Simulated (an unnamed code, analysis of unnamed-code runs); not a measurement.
# A hop of Li in Li2O (Fm-3m), charge 0, part 2 of 2

How high is the barrier when Li changes place in Li2O (Fm-3m)? The case: V_Li hop (2.3 Å), charge 0, in a cell of 81 host atoms with 1 Li taken out.

unnamed code; plane-wave PAW DFT, PBEsol; nudged elastic band between two relaxed defect structures; PAW set soft_1.

So far, barrier forward (eV): step 4 (nudged elastic band, charge 0) 0.247.

### 5. Single point at the start point, PBEsol, denser k-mesh

Three single points on a mesh of more k-points (start, top, end) test the sampling. The start is shown; top and end are run alike.

This step: plane-wave PAW DFT, PBEsol; single point of a defect supercell on a structure of the PBEsol path; PAW set soft_1.

q0_M1.start.mesh/input.yaml

```yaml
crystal:
  lattice:
    - [0.0, 6.86718926, 6.86718926]
    - [6.86718926, 0.0, 6.86718926]
    - [6.86718926, 6.86718926, 0.0]
  atoms:
    - { symbol: Li, position: [0.24741835, 0.25151451, 0.25057914] }
    - { symbol: Li, position: [0.08264673, 0.08331451, 0.08425292] }
[... 6 atom lines left out ...]
    - { symbol: O, position: [0.00112731, 3.778e-05, 0.66494748] }
[... 5 atom lines left out ...]
    - { symbol: Li, position: [0.25169584, 0.58593175, 0.9157824] }
    - { symbol: Li, position: [0.09859197, 0.43118563, 0.73527037] }
[... 4 atom lines left out ...]
    - { symbol: Li, position: [0.25199197, 0.91613623, 0.58524806] }
    - { symbol: Li, position: [0.10140192, 0.73143742, 0.43465686] }
[... 2 atom lines left out ...]
    - { symbol: Li, position: [0.10055234, 0.73227286, 0.73380526] }
    - { symbol: O, position: [-0.01517874, 0.67146677, 0.67203103] }
[... 16 atom lines left out ...]
    - { symbol: Li, position: [0.400998, 0.4323035, 0.73424491] }
[... 5 atom lines left out ...]
    - { symbol: Li, position: [0.40055592, 0.73225998, 0.43380883] }
[... 3 atom lines left out ...]
    - { symbol: O, position: [0.33869446, 0.67163881, 0.67196027] }
[... 15 atom lines left out ...]
    - { symbol: Li, position: [0.91346469, 0.58587752, 0.91596562] }
[... 5 atom lines left out ...]
    - { symbol: Li, position: [0.91399343, 0.91631892, 0.58492355] }
[... 4 atom lines left out ...]
    - { symbol: O, position: [0.66653058, 0.66701882, 0.66712314] }
basis:
  ecutwfc: 420
  xc_grid: 2
hamiltonian:
  xc: pbesol
  pseudopotentials: { kind: paw, paw: { folder: soft_1 }, xc_functional: pbe }
kpoints:
  mp_grid: { grid: [2, 2, 2], shift: [0.5, 0.5, 0.5] }
magnetization:
  spin_polarized: true
  initial_magnetization: 1
  spin_locking: { lock_magnetization: hard }
scf:
  occupations: { method: fixed }
  max_iter: 120
output:
  forces: true
  eigenvalues: true
checkpoint:
  write: "../q0_M1.start.mesh.run"
  compress: false
  write_wavefunctions: false
  write_every: 100000
```

Command:

```
> dft run input.yaml --threads 4 --pin off --max-ram 8478MiB --backend cpu --events-out ev --progress --plain --runs-dir out
```

The job ended after 94 s (4 threads of Arm Neoverse V1, shared host; peak memory 3.3 GiB).

Read from the output:

- free energy: -25980.2573 eV
- total moment: 1 μB
- integral of the absolute spin density: 1.129 μB
- spin contamination: 5.50e-4

### 6. Barrier from single points, PBEsol, denser k-mesh

Analysis of the runs above: barrier from PBEsol single points on the PBEsol path; PAW set soft_1.

It gives:

* barrier forward: 0.2416 eV
* barrier backward: 0.2416 eV
* end less start: -1.26e-5 eV

This gives 0.242 eV against the band's 0.247 eV (backward 0.242 against 0.247 eV). On the mesh filled and empty bands overlap under fixed occupations, so these points aren't ground states and the test is void.

### 7. Single point at the start point, LDA

Three single points with LDA show how much the barrier depends on that choice; lattice and path are kept. The start is shown; top and end are run alike.

This step: plane-wave PAW DFT, LDA; single point of a defect supercell on a structure of the PBEsol path; PAW set soft_1.

q0_M1.start.lda/input.yaml, as its differences from q0_M1.start.mesh/input.yaml of step 5:

```diff
@@ -35,6 +35,6 @@
 hamiltonian:
-  xc: pbesol
+  xc: lda
   pseudopotentials: { kind: paw, paw: { folder: soft_1 }, xc_functional: pbe }
 kpoints:
-  mp_grid: { grid: [2, 2, 2], shift: [0.5, 0.5, 0.5] }
+  mp_grid: { grid: [1, 1, 1], shift: [0.25, 0.25, 0.25] }
 magnetization:
@@ -50,3 +50,3 @@
 checkpoint:
-  write: "../q0_M1.start.mesh.run"
+  write: "../q0_M1.start.lda.run"
   compress: false
```

Elapsed: 28 s, on 4 threads; peak memory 1.8 GiB; 1.8 min of CPU time.

This step gave:

| Quantity | Value |
| --- | --- |
| free energy | -25765.6829 eV |
| total moment | 1 μB |
| integral of the absolute spin density | 1.136 μB |
| spin contamination | 4.98e-4 |

### 8. Barrier from single points, LDA

Analysis of the runs above: barrier from LDA single points on the PBEsol path; PAW set soft_1.

It gives:

| Quantity | Value |
| --- | --- |
| barrier forward | 0.2294 eV |
| barrier backward | 0.2292 eV |
| end less start | 2.51e-4 eV |

This gives 0.229 eV against the band's 0.247 eV.

### 9. Single point at the start point, r2SCAN

Three single points with a meta-GGA, at its higher cutoff of 500 eV, show what it does to the barrier on the path found. The start is shown; top and end are run alike.

This step: plane-wave PAW DFT, r2SCAN; single point of a defect supercell on a structure of the PBEsol path; PAW set soft_1.

q0_M1.start.r2scan/input.yaml, as its differences from q0_M1.start.lda/input.yaml of step 7:

```diff
@@ -32,7 +32,7 @@
 basis:
-  ecutwfc: 420
+  ecutwfc: 500
   xc_grid: 2
 hamiltonian:
-  xc: lda
-  pseudopotentials: { kind: paw, paw: { folder: soft_1 }, xc_functional: pbe }
+  xc: r2scan
+  pseudopotentials: { kind: paw, paw: { folder: soft_1 } }
 kpoints:
@@ -50,3 +50,3 @@
 checkpoint:
-  write: "../q0_M1.start.lda.run"
+  write: "../q0_M1.start.r2scan.run"
   compress: false
```

The job ended after 52 s (4 threads; peak memory 2.5 GiB; 3.4 min of CPU time).

Read from the output:

```
free energy                           : -26310.0942 eV
total moment                          : 1 μB
integral of the absolute spin density : 1.207 μB
spin contamination                    : 0.001281
```

### 10. Barrier from single points, r2SCAN

Analysis of the runs above: barrier from r2SCAN single points on the PBEsol path; PAW set soft_1.

It gives:

```
barrier forward  : 0.2729 eV
barrier backward : 0.2727 eV
end less start   : 2.02e-4 eV
```

This gives 0.273 eV against the band's 0.247 eV.

### 11. Results

```yaml
barrier_forward: 0.25 eV
barrier_backward: 0.25 eV
end_less_start: 0.00 eV
hop_length: 1.83 Å
band_iterations_as_the_log_counts_them: 5
barrier_from_single_points_pbesol_denser_k_mesh: 0.24 eV
barrier_from_single_points_lda: 0.23 eV
barrier_from_single_points_r2scan: 0.27 eV
```

In words: The top of the band lies 0.25 eV above the start and 0.25 eV above the end, which are alike in energy and neighbours. With an assumed prefactor of 1e13 per second it gives one hop a second along this one path at about 100 K; whether such hops link up through the crystal wasn't checked. At the top Li25 stands 1.77 Å from its nearest O, 0.14 Å closer than at the start. Across functionals on this path (PBEsol 0.247, LDA 0.229 and r2SCAN 0.273 eV) the forward values spread by 0.044 eV. The order of the top as a saddle was not checked for all atoms, so a bent path could be lower. Limits: one k-point off the zone centre stands for the whole zone; PBEsol makes the gap too small and tends to spread out bound carriers.

[Logs are printed without paths, hosts, clocks, repeated set-up lines and the standing remarks that a program may print on its own settings, such as how far it seeks lower states.]

[Hosts, paths, dates, database ids (printed as entryN), source tags and the programs' standing remarks are cut or masked in the printed files.]
